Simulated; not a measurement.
**The complex V_Zn-H2 in ZnO (P6_3mc) at charge +1**

How does the lattice of ZnO (P6_3mc) respond to V_Zn-H2 at charge +1, and which states lie at the filling edge? The model is a cell of 72 host atoms with 1 Zn taken out and 2 H put in.

Calculated with an electronic-structure code; plane-wave PAW DFT, r2SCAN; relaxation and single points of a defect supercell at fixed charge in a uniform background.

### 1. Starting point

The cell holds 73 atoms: 35 Zn, 36 O and 2 H. Cell: a = 9.705 Å, b = 9.705 Å, c = 10.424 Å, α = 90.0°, β = 90.0°, γ = 120.0°. It derives from ZnO (space group P6_3mc). Nearest the centre at fractional (0.444, 0.556, 0.500): H73 at 0.97 Å, H72 at 0.97 Å, O11 at 1.97 Å, O42 at 1.97 Å, O35 at 1.97 Å, O39 at 1.98 Å, Zn40 at 3.21 Å, Zn9 at 3.21 Å. The cell carries charge +1.

Coordinates:

```xyz
73
Lattice="9.7047 0.0000 0.0000 -4.8523 8.4045 0.0000 0.0000 0.0000 10.4244" Properties=species:S:1:pos:R:3 pbc="T T T"
Zn    1.6174    0.9338    2.6083
Zn    0.0000    1.8677    0.0022
O     1.6174    0.9338    4.5862
O     0.0000    1.8677    1.9801
Zn    1.6174    0.9338    7.8205
Zn    0.0000    1.8677    5.2144
O     1.6174    0.9338    9.7984
O     0.0000    1.8677    7.1923
Zn    0.0000    3.7353    2.6083
Zn   -1.6174    4.6692    0.0022
O     0.0000    3.7353    4.5862
O    -1.6174    4.6692    1.9801
Zn    0.0000    3.7353    7.8205
Zn   -1.6174    4.6692    5.2144
O     0.0000    3.7353    9.7984
O    -1.6174    4.6692    7.1923
Zn   -1.6174    6.5368    2.6083
Zn   -3.2349    7.4707    0.0022
O    -1.6174    6.5368    4.5862
O    -3.2349    7.4707    1.9801
Zn   -1.6174    6.5368    7.8205
Zn   -3.2349    7.4707    5.2144
O    -1.6174    6.5368    9.7984
O    -3.2349    7.4707    7.1923
Zn    4.8523    0.9338    2.6083
Zn    3.2349    1.8677    0.0022
O     4.8523    0.9338    4.5862
O     3.2349    1.8677    1.9801
Zn    4.8523    0.9338    7.8205
Zn    3.2349    1.8677    5.2144
O     4.8523    0.9338    9.7984
O     3.2349    1.8677    7.1923
Zn    3.2349    3.7353    2.6083
Zn    1.6174    4.6692    0.0022
O     3.2349    3.7353    4.5862
O     1.6174    4.6692    1.9801
Zn    3.2349    3.7353    7.8205
O     3.2349    3.7353    9.7984
O     1.6174    4.6692    7.1923
Zn    1.6174    6.5368    2.6083
Zn    0.0000    7.4707    0.0022
O     1.6174    6.5368    4.5862
O     0.0000    7.4707    1.9801
Zn    1.6174    6.5368    7.8205
Zn    0.0000    7.4707    5.2144
O     1.6174    6.5368    9.7984
O     0.0000    7.4707    7.1923
Zn    8.0872    0.9338    2.6083
Zn    6.4698    1.8677    0.0022
O     8.0872    0.9338    4.5862
O     6.4698    1.8677    1.9801
Zn    8.0872    0.9338    7.8205
Zn    6.4698    1.8677    5.2144
O     8.0872    0.9338    9.7984
O     6.4698    1.8677    7.1923
Zn    6.4698    3.7353    2.6083
Zn    4.8523    4.6692    0.0022
O     6.4698    3.7353    4.5862
O     4.8523    4.6692    1.9801
Zn    6.4698    3.7353    7.8205
Zn    4.8523    4.6692    5.2144
O     6.4698    3.7353    9.7984
O     4.8523    4.6692    7.1923
Zn    4.8523    6.5368    2.6083
Zn    3.2349    7.4707    0.0022
O     4.8523    6.5368    4.5862
O     3.2349    7.4707    1.9801
Zn    4.8523    6.5368    7.8205
Zn    3.2349    7.4707    5.2144
O     4.8523    6.5368    9.7984
O     3.2349    7.4707    7.1923
H     1.6175    5.5901    4.9046
H     0.8199    4.2087    4.9046
```

Known beforehand: the electronic dielectric constant, (5.30, 5.30, 5.34), and the static one, (10.07, 10.07, 10.93), from a response run on this crystal (DFPT, PBEsol) at that run's own cell.

The cell's shortest repeat is 9.7 Å.

The run is spin-polarised, with the moment locked to 1 μB.

### 2. Geometry, r2SCAN

Random displacements of about 0.05 Å break the site symmetry at the start, so that the relaxation can reach a distorted minimum if there is one. Forces are taken at one point at (¼, ¼, ¼). The cell holds 1 electron fewer than the neutral one, with a uniform background that keeps it neutral on the whole. The electron count is odd, so at least one spin is unpaired; this run locks the moment at 1 μB.

qp1_M1.relax/input.yaml

```yaml
crystal:
  lattice:
    - [3.23489549, 0.0, 0.0]
    - [-1.61744775, 2.80150168, 0.0]
    - [0.0, 0.0, 5.2122085]
  atoms:
    - { symbol: Zn, position: [0.66666667, 0.33333333, 0.50041752] }
    - { symbol: Zn, position: [0.33333333, 0.66666667, 0.00041752] }
    - { symbol: O, position: [0.66666667, 0.33333333, 0.87989248] }
    - { symbol: O, position: [0.33333333, 0.66666667, 0.37989248] }
  supercell: [3, 3, 2]
  defects:
    - { vacancy: 37 }
    - { interstitial: { symbol: H, position: [0.499234, 0.665134, 0.470494] } }
    - { interstitial: { symbol: H, position: [0.334866, 0.500766, 0.470494] } }
total_charge: 1
basis:
  ecutwfc: 500
  xc_grid: 2
hamiltonian:
  xc: r2scan
  pseudopotentials: { kind: paw, paw: { folder: soft_1 } }
kpoints:
  mp_grid: { grid: [1, 1, 1], shift: [0.25, 0.25, 0.25] }
magnetization:
  spin_polarized: true
  initial_magnetization: 1
  spin_locking: { lock_magnetization: hard }
scf:
  occupations: { method: fixed }
  max_iter: 100
output:
  forces: true
  charged_corrections:
    epsilon: [5.3, 5.3, 5.34]
    static_epsilon: [10.07, 10.07, 10.93]
    defect_position: [0.444444, 0.555556, 0.500209]
relax:
  f_tol: 0.02
  max_steps: 80
  random_displacement: { amplitude: 0.05, seed: 2391 }
checkpoint:
  write: "../qp1_M1.relax.run"
  compress: false
  write_wavefunctions: true
  write_every: 100000
```

The run is started by

```bash
$ dft run input.yaml --threads 4 --pin off --max-ram 15073MiB --backend cpu --events-out ev --progress --plain --runs-dir out
```

Numbers of over 12 decimals in the logs are rounded to 6 here.

Output:

```text
[... repeated set-up lines and file paths are left out, and long positions are rounded to six places ...]
Warning: This run holds its total moment fixed (magnetization.spin_locking.lock_magnetization: hard) and mixes its density by anderson or broyden (scf.mixing.algorithm, typed or taken by auto). [...]
Engine: dft, aarch64-unknown-linux-gnu
Pseudopotentials: kind: paw
Pseudopotential: Zn, paw, valence charge 12, recommended cutoff 500 eV (meta_gga), soft_1/Zn.paw
Pseudopotential: O, paw, valence charge 6, recommended cutoff 500 eV (meta_gga), soft_1/O.paw
Pseudopotential: H, paw, valence charge 1, recommended cutoff 500 eV (meta_gga), soft_1/H.paw
Functional definition: r2SCAN
  parameter k0 = 0.174
  parameter k1 = 0.065
  parameter a1 = 4.9479
  exchange = r2scan_x(k0 = k0, k1 = k1, a1 = a1)
  correlation = r2scan_c
Crystal: 73 atoms, lattice volume = 850.248 Å³
Basis set: ecut = 500 eV, 21561 PW (Γ), exchange–correlation on 144×144×160 points (8 copies of the dense FFT grid, shifted against one another)
Bands: 392, of which v1, the nominal top of the filled ones, is band 319 counted from 1 (318 counted from 0)
Symmetry: 1 space group operations
k-points: 1
Non-local potential: Zn, projectors of the file, l = 0: 2, l = 1: 2, l = 2: 3, l = 3: 1
Non-local potential: O, projectors of the file, l = 0: 2, l = 1: 2, l = 2: 1
Non-local potential: H, projectors of the file, l = 0: 2, l = 1: 1
PAW form: soft (Blöchl's): semilocal exchange-correlation on the pseudo side does not see the compensation charge
PAW frozen core: Zn, regenerated for the run's functional (the file was generated under x = pbe(κ = 0.804, μ = 0.219515), c = pbe(β = 0.066725))
PAW frozen core: O, regenerated for the run's functional (the file was generated under x = pbe(κ = 0.804, μ = 0.219515), c = pbe(β = 0.066725))
PAW one-centre angular grid: Zn, 590 points (default); XC on 160 Gauss nodes
PAW one-centre angular grid: O, 302 points (default); XC on 160 Gauss nodes
PAW one-centre angular grid: H, 302 points (default); XC on 160 Gauss nodes
Initial density: superposition of atomic densities (chi_scale 0.1, normalization cell, long waves kept (reshape's long-wave potential 0.39 eV rms))
Starting moments: Σ|m| = 1 μB on 73 of 73 sites
Initial wavefunctions: pseudopotential atomic-orbital guess
Functional: x = r2scan, c = r2scan; τ floored in thin density (d = 2e-4 eV/Å³)
SCF iter   1: F=—  HF=-136952.191871 eV  |F-HF|=—  |Δ(HF+E_count)|=         —  Δρ=6.88e-2 (↑6.54e-2 ↓6.88e-2)  dr2=8.81e1  dr2_τ=4.42e-1  dr2_m=4.02e-1  M=1.000 μB ∫|m|=1.088 μB  β_m=1.20  ethr=3.10e-3  ⟨swp⟩=4.5  Hψ=2850  notcnv=0  defer=140
preconditioner: auto → Resta (q_TF=auto, 2.600 Å⁻¹)  ε∞=5.6  [insulator: Δε(μ)=0.317 eV  Ē_g=15.059 eV  n_scr=242 (ndim 8)  ℏωp=32.1 eV  f_vac=0.001  ε∞_Penn≈5.6]
spin=Collinear: Resta preconditioning applied to the charge; magnetization (m = ρ↑ − ρ↓) channel mixes plain (no charge-response kernel on spin).
SCF iter   2: F=—  HF=-136932.555544 eV  |F-HF|=—  |Δ(HF+E_count)|=    1.96e1  Δρ=3.56e-2 (↑3.56e-2 ↓3.50e-2)  dr2=2.95e1  dr2_τ=9.79e-2  dr2_m=4.26e-3  M=1.000 μB ∫|m|=1.182 μB  β_m=1.20  ethr=3.10e-3  ⟨swp⟩=2.0  Hψ=1429  notcnv=0  defer=139  κ⁻¹=1.0e0(r=1)
SCF iter   3: F=—  HF=-136928.267057 eV  |F-HF|=—  |Δ(HF+E_count)|=    4.29e0  Δρ=1.35e-2 (↑9.40e-3 ↓1.35e-2)  dr2=4.35e0  dr2_τ=3.79e-2  dr2_m=1.55e-1  M=1.000 μB ∫|m|=1.277 μB  β_m=1.20  ethr=3.10e-3  ⟨swp⟩=2.5  Hψ=1408  notcnv=0  defer=141  κ⁻¹=2.6e-2(r=2)
SCF iter   4: F=—  HF=-136927.639481 eV  |F-HF|=—  |Δ(HF+E_count)|=   6.28e-1  Δρ=7.16e-3 (↑7.16e-3 ↓6.90e-3)  dr2=1.83e0  dr2_τ=1.60e-2  dr2_m=5.92e-3  M=1.000 μB ∫|m|=1.232 μB  β_m=1.20  ethr=6.83e-4  ⟨swp⟩=2.0  Hψ=1426  notcnv=0  defer=142  κ⁻¹=2.4e-2(r=3)
SCF iter   5: F=—  HF=-136927.833866 eV  |F-HF|=—  |Δ(HF+E_count)|=   1.94e-1  Δρ=6.47e-3 (↑4.77e-3 ↓6.47e-3)  dr2=7.05e-1  dr2_τ=1.09e-2  dr2_m=4.91e-2  M=1.000 μB ∫|m|=1.238 μB  β_m=1.20  ethr=2.87e-4  ⟨swp⟩=2.5  Hψ=1294  notcnv=0  defer=142  κ⁻¹=3.4e-3(r=4)
SCF iter   6: F=—  HF=-136927.984402 eV  |F-HF|=—  |Δ(HF+E_count)|=   1.51e-1  Δρ=3.43e-3 (↑3.27e-3 ↓3.43e-3)  dr2=2.47e-1  dr2_τ=2.64e-3  dr2_m=5.46e-3  M=1.000 μB ∫|m|=1.230 μB  β_m=1.20  ethr=1.11e-4  ⟨swp⟩=2.0  Hψ=1425  notcnv=0  defer=143  κ⁻¹=3.0e-3(r=5)
SCF iter   7: F=—  HF=-136928.126608 eV  |F-HF|=—  |Δ(HF+E_count)|=   1.42e-1  Δρ=2.99e-3 (↑1.81e-3 ↓2.99e-3)  dr2=1.42e-1  dr2_τ=1.44e-3  dr2_m=9.95e-3  M=1.000 μB ∫|m|=1.243 μB  β_m=1.20  ethr=3.87e-5  ⟨swp⟩=3.0  Hψ=1294  notcnv=0  defer=143  κ⁻¹=4.1e-4(r=6)
SCF iter   8: F=—  HF=-136928.095523 eV  |F-HF|=—  |Δ(HF+E_count)|=   3.11e-2  Δρ=1.01e-3 (↑8.99e-4 ↓1.01e-3)  dr2=2.45e-2  dr2_τ=2.76e-4  dr2_m=8.97e-4  M=1.000 μB ∫|m|=1.236 μB  β_m=1.20  ethr=2.23e-5  ⟨swp⟩=2.0  Hψ=1425  notcnv=0  defer=143  κ⁻¹=2.6e-4(r=7)
SCF iter   9: F=—  HF=-136928.082314 eV  |F-HF|=—  |Δ(HF+E_count)|=   1.32e-2  Δρ=5.13e-4 (↑5.13e-4 ↓4.58e-4)  dr2=5.22e-3  dr2_τ=6.35e-5  dr2_m=9.20e-5  M=1.000 μB ∫|m|=1.237 μB  β_m=1.20  ethr=3.84e-6  ⟨swp⟩=2.0  Hψ=1223  notcnv=0  defer=143  κ⁻¹=7.1e-5(r=8)
SCF iter  10: F=—  HF=-136928.084605 eV  |F-HF|=—  |Δ(HF+E_count)|=   2.29e-3  Δρ=4.09e-4 (↑3.88e-4 ↓4.09e-4)  dr2=1.91e-3  dr2_τ=1.96e-5  dr2_m=1.92e-5  M=1.000 μB ∫|m|=1.237 μB  β_m=1.20  ethr=8.20e-7  ⟨swp⟩=2.0  Hψ=1291  notcnv=0  defer=143  κ⁻¹=2.6e-5(r=8)
SCF iter  11: F=—  HF=-136928.090208 eV  |F-HF|=—  |Δ(HF+E_count)|=   5.60e-3  Δρ=2.98e-4 (↑2.63e-4 ↓2.98e-4)  dr2=1.10e-3  dr2_τ=7.86e-6  dr2_m=3.10e-5  M=1.000 μB ∫|m|=1.237 μB  β_m=1.20  ethr=3.00e-7  ⟨swp⟩=2.0  Hψ=1223  notcnv=0  defer=143  κ⁻¹=9.9e-5(r=8)
SCF iter  12: F=—  HF=-136928.091105 eV  |F-HF|=—  |Δ(HF+E_count)|=   8.97e-4  Δρ=1.39e-4 (↑1.39e-4 ↓1.37e-4)  dr2=4.08e-4  dr2_τ=2.63e-6  dr2_m=5.37e-6  M=1.000 μB ∫|m|=1.237 μB  β_m=1.20  ethr=1.72e-7  ⟨swp⟩=2.0  Hψ=1218  notcnv=0  defer=143  κ⁻¹=6.0e-5(r=8)
SCF iter  13: F=—  HF=-136928.091193 eV  |F-HF|=—  |Δ(HF+E_count)|=   8.82e-5  Δρ=6.85e-5 (↑4.63e-5 ↓6.85e-5)  dr2=7.25e-5  dr2_τ=9.41e-7  dr2_m=4.87e-6  M=1.000 μB ∫|m|=1.237 μB  β_m=1.20  ethr=6.40e-8  ⟨swp⟩=2.0  Hψ=1287  notcnv=0  defer=143  κ⁻¹=3.3e-5(r=8)
SCF iter  14: F=—  HF=-136928.091215 eV  |F-HF|=—  |Δ(HF+E_count)|=   2.23e-5  Δρ=4.07e-5 (↑3.57e-5 ↓4.07e-5)  dr2=2.89e-5  dr2_τ=3.93e-7  dr2_m=8.71e-7  M=1.000 μB ∫|m|=1.237 μB  β_m=1.20  ethr=1.14e-8  ⟨swp⟩=2.0  Hψ=1219  notcnv=0  defer=143  κ⁻¹=2.8e-5(r=8)
[...]
SCF iter   5: F=—  HF=-136929.851344 eV  |F-HF|=—  |Δ(HF+E_count)|=   6.86e-4  Δρ=2.67e-5 (↑2.14e-5 ↓2.67e-5)  dr2=1.37e-5  dr2_τ=1.85e-7  dr2_m=3.64e-7  M=1.000 μB ∫|m|=1.238 μB  β_m=1.20  ethr=5.07e-9  ⟨swp⟩=2.0  Hψ=1217  notcnv=0  defer=134  κ⁻¹=4.6e-3(r=4)
SCF iter   6: F=—  HF=-136929.851348 eV  |F-HF|=—  |Δ(HF+E_count)|=   4.33e-6  Δρ=1.06e-5 (↑8.06e-6 ↓1.06e-5)  dr2=2.81e-6  dr2_τ=3.33e-8  dr2_m=1.14e-7  M=1.000 μB ∫|m|=1.238 μB  β_m=1.20  ethr=2.15e-9  ⟨swp⟩=2.0  Hψ=1287  notcnv=0  defer=134  κ⁻¹=2.9e-4(r=5)
SCF iter   7: F=—  HF=-136929.851349 eV  |F-HF|=—  |Δ(HF+E_count)|=   5.83e-7  Δρ=5.55e-6 (↑5.55e-6 ↓5.55e-6)  dr2=1.26e-6  dr2_τ=1.11e-8  dr2_m=4.87e-9  M=1.000 μB ∫|m|=1.238 μB  β_m=1.20  ethr=4.41e-10  ⟨swp⟩=2.0  Hψ=1284  notcnv=0  defer=134  κ⁻¹=1.7e-4(r=6)
SCF iter   8: F=—  HF=-136929.851349 eV  |F-HF|=—  |Δ(HF+E_count)|=   4.89e-7  Δρ=4.52e-6 (↑2.76e-6 ↓4.52e-6)  dr2=4.51e-7  dr2_τ=5.38e-9  dr2_m=2.91e-8  M=1.000 μB ∫|m|=1.238 μB  β_m=1.20  ethr=1.98e-10  ⟨swp⟩=2.5  Hψ=1287  notcnv=0  defer=134  κ⁻¹=6.8e-5(r=7)
SCF iter   9: F=—  HF=-136929.851349 eV  |F-HF|=—  |Δ(HF+E_count)|=   8.09e-9  Δρ=1.49e-6 (↑1.25e-6 ↓1.49e-6)  dr2=4.61e-8  dr2_τ=7.41e-10  dr2_m=2.27e-9  M=1.000 μB ∫|m|=1.238 μB  β_m=1.20  ethr=1.57e-11  ⟨swp⟩=3.0  Hψ=2694  notcnv=0  κ⁻¹=2.4e-5(r=8)
SCF iter  10: F=-136929.851349 eV  HF=-136929.851349 eV  |F-HF|=1.89e-8  |Δ(HF+E_count)|=   8.61e-9  Δρ=1.20e-6 (↑9.93e-7 ↓1.20e-6)  dr2=2.13e-8  dr2_τ=3.55e-10  dr2_m=5.99e-10  M=1.000 μB ∫|m|=1.238 μB  ethr=7.24e-12  ⟨swp⟩=3.0  Hψ=1986  notcnv=0
SCF 6 converged in 10 iterations: F = -136929.851349 eV  dr2 = 2.13e-8
relax step   6: F+E_penalty+E_count = -136929.85134920 eV  Δ(F+E_penalty+E_count) = -5.252e-4 eV  max|allowed force component| = 7.132e-3 eV/Å  Δτ_max = 0.0122 Å  (10 SCF iters, accepted)
NSCF: frozen V_eff on 1 k-points
the band table was solved once a step of the walk had ended and its energy, with any forces and stress, was formed, with the checks that follow a solve (3073 applications of the Hamiltonian). They found nothing against the state; [...]
iter 1 solved again at ethr=3.31e-12 eV; its pass at ethr=3.10e-3 eV (dr2=2.11e-8 eV) is discarded
SCF iter   1: F=—  HF=-136929.851349 eV  |F-HF|=—  |Δ(HF+E_count)|=         —  Δρ=1.20e-6 (↑9.93e-7 ↓1.20e-6)  dr2=2.13e-8  dr2_τ=3.55e-10  dr2_m=5.98e-10  M=1.000 μB ∫|m|=1.238 μB  β_m=1.20  ethr=3.31e-12  ⟨swp⟩=3.0  Hψ=2812  notcnv=0
SCF iter   2: F=-136929.851349 eV  HF=-136929.851349 eV  |F-HF|=1.05e-8  |Δ(HF+E_count)|=   1.21e-8  Δρ=8.08e-7 (↑7.76e-7 ↓8.08e-7)  dr2=1.25e-8  dr2_τ=1.65e-10  dr2_m=2.75e-11  M=1.000 μB ∫|m|=1.238 μB  ethr=3.31e-12  ⟨swp⟩=3.0  Hψ=1431  notcnv=0
SCF 7 converged in 2 iterations: F = -136929.851349 eV  dr2 = 1.25e-8
NSCF: frozen V_eff on 1 k-points
the band table was solved once a step of the walk had ended and its energy, with any forces and stress, was formed, with the checks that follow a solve (2222 applications of the Hamiltonian). They found nothing against the state; [...]
SCF converged after 2 iterations
Stability not checked: this state was not tested for a lower state beside it, because the mixer in use, unlike msr1, does not test its closes by its own steps (another_mixer; see scf.mixing.algorithm and scf.lower_state_search)
Magnetization: 1.0000 μB (319.0000 up, 318.0000 down)
Absolute magnetization: 1.2419 μB (∫|ρ↑−ρ↓|, with the PAW one-centre terms)
Spin contamination: 0.0018 ħ² per cell (⟨S²⟩ above its minimum at these occupations)
Per-site moments (μB) at R_I (Å): [(0.0033354, 0.811495), (0.00678114, 0.810173), (0.00750412, 0.802763), [... 70 left out ...]
Free energy (F): -136929.851349 eV
Harris-Foulkes:  -136929.851349 eV  (|F-HF|=1.05e-8)
Internal energy: -136929.851349 eV  (E = F + TS)
E sigma→0 (E₀):  -136929.851349 eV
Fermi energy:    6.447958 (↑ 6.434731, ↓ 6.447958) eV
--- Per-component energies (eV) ---
  E_band       = 662.944101
  E_kinetic    = 11201.594550
  E_local      = -79354.017714  (includes V_loc(G=0)·N_el)
  E_nonlocal   = 30967.946776
  E_hartree    = 29989.786459
  E_xc         = -4982.729049
  E_vxc        = -5446.794926  (∫ρ·V_xc dr)
  E_paw        = -73076.539832  (= ΣΔE_a)
  E_vpaw       = -17007.592791  (= ΣTr[D̂ρ^β])
  E_aug_tail   = 0.011582  (compensation charges beyond the density's cutoff)
  E_vtau       = 322.224428  (kinetic-family band-sum trace: ∫τ·v_τ [+ j·A + Jᵃ·Aᵃ] dr)
  E_ewald      = -51668.362650
  E_core_change = -7.541471  (= ΣΔE_core)
  E_smearing   = -0.000000  (= −TS)
  E_closure    = 0.000000  (closes the sum)
  E_deformation_potential = 13.925271  (in the stress; not in F)
  Σ components = -136929.851349   (vs F -136929.851349, Δ=0.00e0)
--- Forces (eV/Å), atoms counted from 1 ---
  atom   1  Zn     0.00184696    -0.00264943    -0.00236743
  atom   2  Zn     0.00133926    -0.00009586    -0.00061873
  [... 6 atoms left out ...]
  atom   9  Zn    -0.00225939    -0.00048733    -0.00169816
  [... 1 atom left out ...]
  atom  11  O      0.00080532     0.00265477     0.00326034
  [... 1 atom left out ...]
  atom  13  Zn     0.00061530     0.00705697    -0.00033675
  [... 21 atoms left out ...]
  atom  35  O      0.00252375    -0.00026057    -0.00363298
  [... 3 atoms left out ...]
  atom  39  O     -0.00716921     0.00097320    -0.00361532
  atom  40  Zn    -0.00056740     0.00239644    -0.00193915
  [... 1 atom left out ...]
  atom  42  O     -0.00183783    -0.00338216     0.00390712
  [... 1 atom left out ...]
  atom  44  Zn    -0.00476917    -0.00356441     0.00180018
  [... 27 atoms left out ...]
  atom  72  H      0.00251337     0.00279560     0.00055363
  atom  73  H      0.00018522    -0.00246718     0.00231427
  max |Σ_I F_I| component: 6.87e-3 eV/Å
--- Charged-cell corrections in eV (Makov–Payne, q = +1.000 e, ε = [10.070, 10.070, 10.930]) ---
  F (periodic)     = -136929.851349  (uncorrected; the corrections below are reported, never added to it)
  E_corr1          = +0.209311  (monopole, q²α_M/2ε̄L, of the cell on which ε is isotropic)
  F Makov-Payne    = -136929.642038  (F + E_corr1; no measured alignment; for a localised charge, not one spread in a band: unchecked)
  no potential alignment in this run, which stands beside a crystal: run the host's input off dft write-host-input, and read the two finished runs by dft place-levels (neither reads a slab, a wire or a sheet, whose cell leaves a vacuum)
--- Band table (eV) ---
  k-point 0 ↑: bands = ["-14.0281", "-13.9037", "-12.3027", "-12.1957", [... 384 left out ...] "17.6050", "17.6258", "17.6564", "17.7069"]
  k-point 0 ↓: bands = ["-14.0218", "-13.8975", "-12.2717", "-12.1622", [... 384 left out ...] "17.6067", "17.6272", "17.6599", "17.7109"]
--- Relaxed structure (6 steps of the walk, 6 accepted, 0 SCFs on fresh bases) ---
  F+E_penalty+E_count = -136929.85134920 eV   max|allowed force component| = 7.132e-3 eV/Å
  atoms:
    - { symbol: Zn, position: [0.223781, 0.110414, 0.249715] }
    - { symbol: Zn, position: [0.112032, 0.222219, -0.000410] }
    [... 6 atoms left out ...]
    - { symbol: Zn, position: [0.225196, 0.444000, 0.243544] }
    [... 1 atom left out ...]
    - { symbol: O, position: [0.217788, 0.438835, 0.440150] }
    [... 1 atom left out ...]
    - { symbol: Zn, position: [0.226050, 0.445680, 0.747794] }
    [... 21 atoms left out ...]
    - { symbol: O, position: [0.557206, 0.444193, 0.437502] }
    [... 3 atoms left out ...]
    - { symbol: O, position: [0.441865, 0.557879, 0.685865] }
    - { symbol: Zn, position: [0.556919, 0.775931, 0.242997] }
    [... 1 atom left out ...]
    - { symbol: O, position: [0.562159, 0.783071, 0.439675] }
    [... 1 atom left out ...]
    - { symbol: Zn, position: [0.554611, 0.774162, 0.747666] }
    [... 27 atoms left out ...]
    - { symbol: H, position: [0.522017, 0.678414, 0.478147] }
    - { symbol: H, position: [0.322103, 0.479068, 0.479353] }
```

Run time: 8.6 min. Hardware: 4 threads of Arm Neoverse V2, shared host; peak memory 5 GiB; 34 min of CPU time.

Step by step:

| step | energy less that of the first step (eV) | largest force component (eV/Å) |
| --- | --- | --- |
| 1 | 0.0000 | 2.2240 |
| 2 | -1.0647 | 1.3322 |
| 3 | -1.7445 | 0.1706 |
| 4 | -1.7577 | 0.0513 |
| 5 | -1.7596 | 0.0465 |
| 6 | -1.7601 | 0.0071 |

The atoms that moved most (Å, from the sites as typed, ahead of the random displacement, the mean shift of all atoms taken out):

| atom | dx | dy | dz | length |
| --- | --- | --- | --- | --- |
| H73 | -0.024 | -0.184 | 0.093 | 0.207 |
| H72 | 0.152 | 0.110 | 0.081 | 0.204 |
| Zn37 | -0.066 | 0.037 | -0.082 | 0.111 |
| Zn6 | 0.004 | -0.105 | 0.035 | 0.111 |
| Zn69 | 0.093 | 0.049 | 0.033 | 0.110 |
| Zn40 | 0.017 | -0.017 | -0.074 | 0.078 |
| Zn9 | 0.026 | -0.005 | -0.069 | 0.074 |
| Zn14 | -0.051 | 0.026 | 0.044 | 0.072 |

The largest force component ends at 0.0071 eV/Å, within the tolerance of 0.02 eV/Å. The energy fell by 1.76 eV, counted from the randomly displaced start.

Neighbours of the ideal centre at the end:

| atom | distance (Å) |
| --- | --- |
| H73 | 1.061 |
| H72 | 1.069 |
| O39 | 1.936 |
| O35 | 1.994 |
| O11 | 2.005 |
| O42 | 2.014 |
| Zn37 | 3.097 |
| Zn44 | 3.167 |
| Zn13 | 3.167 |
| Zn33 | 3.178 |
| Zn30 | 3.185 |
| Zn61 | 3.189 |

Neighbours of the added atoms: H72: O42 0.97, H73 1.94, O39 2.40 Å; H73: O11 0.97, H72 1.94, O39 2.38 Å.

(Continued in part 2 of 2.)

[Logs are printed without paths, hosts, clocks, repeated set-up lines and the standing remarks that a program may print on its own settings, such as how far it seeks lower states.]

[Hosts, paths, dates, database ids (printed as entryN), source tags and the programs' standing remarks are cut or masked in the printed files.]

[A defect's name tells the site on which it was built; relaxed atoms can leave that site.]

[For some hosts the program warned that the k-mesh of the response run may be too coarse for force constants and the static dielectric constant; such warnings are not shown here.]
